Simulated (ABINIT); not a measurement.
Two runs on Li3OBr (Pm-3m).

It takes space group Pm-3m (No. 221, cubic). Conventional cell: a = 3.949 Å, b = 3.949 Å, c = 3.949 Å, α = 90.00°, β = 90.00°, γ = 90.00°. Li has 2 O at 1.97 Å and 8 Li at 2.79 Å and 4 Br at 2.79 Å nearest. Br has 12 Li at 2.79 Å nearest. O has 6 Li at 1.97 Å nearest. Farther neighbours and most contacts between anions are not listed.

```xyz
5
Lattice="3.9486 0.0000 0.0000 0.0000 3.9486 0.0000 0.0000 0.0000 3.9486" Properties=species:S:1:pos:R:3 pbc="T T T"
Li    1.9743    0.0000    0.0000
Li    0.0000    0.0000    1.9743
Li    0.0000    1.9743    0.0000
Br    1.9743    1.9743    1.9743
O     0.0000    0.0000    0.0000
```

The cell and positions are those that the Materials Project relaxed with its own functionals (PBE, PBE+U or r2SCAN), kept fixed.

The first (ABINIT, G0W0 on LDA, norm-conserving files, 2×2×2 mesh, 51 bands, screening to 106.1 eV, Godby-Needs plasmon pole) moved the gap on the mesh from 4.25 eV to 5.98 eV.

Question: What gap does the second give (ABINIT, evGW on LDA, norm-conserving files, 2×2×2 mesh, 51 bands, screening to 106.1 eV, Godby-Needs plasmon pole, carried to self-consistency)?

6.85 eV, that is +0.87 eV from the first. Updating W too weakens the screening and widens the gap further.

The 2×2×2 mesh is coarse for this cell, which bears on the long-range parts of exchange and screening.

In the updated screening the q = 0 part is built from Kohn-Sham bands under a rigid shift, the other q from the quasiparticle levels.

Wall times in the study that this comes from, which may hold more runs than are used here (ABINIT, LDA, Li3BrO, 5 atoms, cutoff 36 Ha), all on 4 MPI ranks of Arm Neoverse V2, shared host:

| run | k-mesh | bands | screening cutoff | frequencies | runs | wall time |
| --- | --- | --- | --- | --- | --- | --- |
| SCF | 6×6×6 | – | – | – | 1 | 14 s |
| states at fixed density | 2×2×2 | 55 | – | – | 1 | 9.1 s |
| screening | 2×2×2 | 51 | 3.9 Ha | plasmon pole | 1 | 3.8 s |
| G0W0 self-energy | 2×2×2 | 51 | 3.9 Ha | plasmon pole | 1 | 3.4 s |
| screening, one cycle | 2×2×2 | 51 | 3.9 Ha | plasmon pole | 8 | 2.8 to 3.4 s each |
| evGW self-energy, one cycle | 2×2×2 | 51 | 3.9 Ha | plasmon pole | 4 | 9.5 to 9.8 s each |

Each time is that of one step. Some steps read the files of earlier runs, which need not all be listed here.

[Paths, hosts, dates, memory and timing lines, banners, echoed tables and standing remarks are left out of the program output.]

[Logs are printed without paths, hosts, clocks, repeated set-up lines and the standing remarks that a program may print on its own settings, such as how far it seeks lower states.]

[Runs of the session that timed out or met a known fault of the program may be left out.]

[Hosts, paths, dates, database ids (printed as entryN), source tags and the programs' standing remarks are cut or masked in the printed files.]

[G0W0 gaps are taken among the corrected bands and points alone; a level outside them can change the order at an edge.]

[Where the unnamed code stands beside ABINIT at settings called matched, ABINIT's density can come from a denser mesh and the files from another edition; pairs whose starting gaps differed by over 0.03 eV were left out, so agreement reads better than it is.]
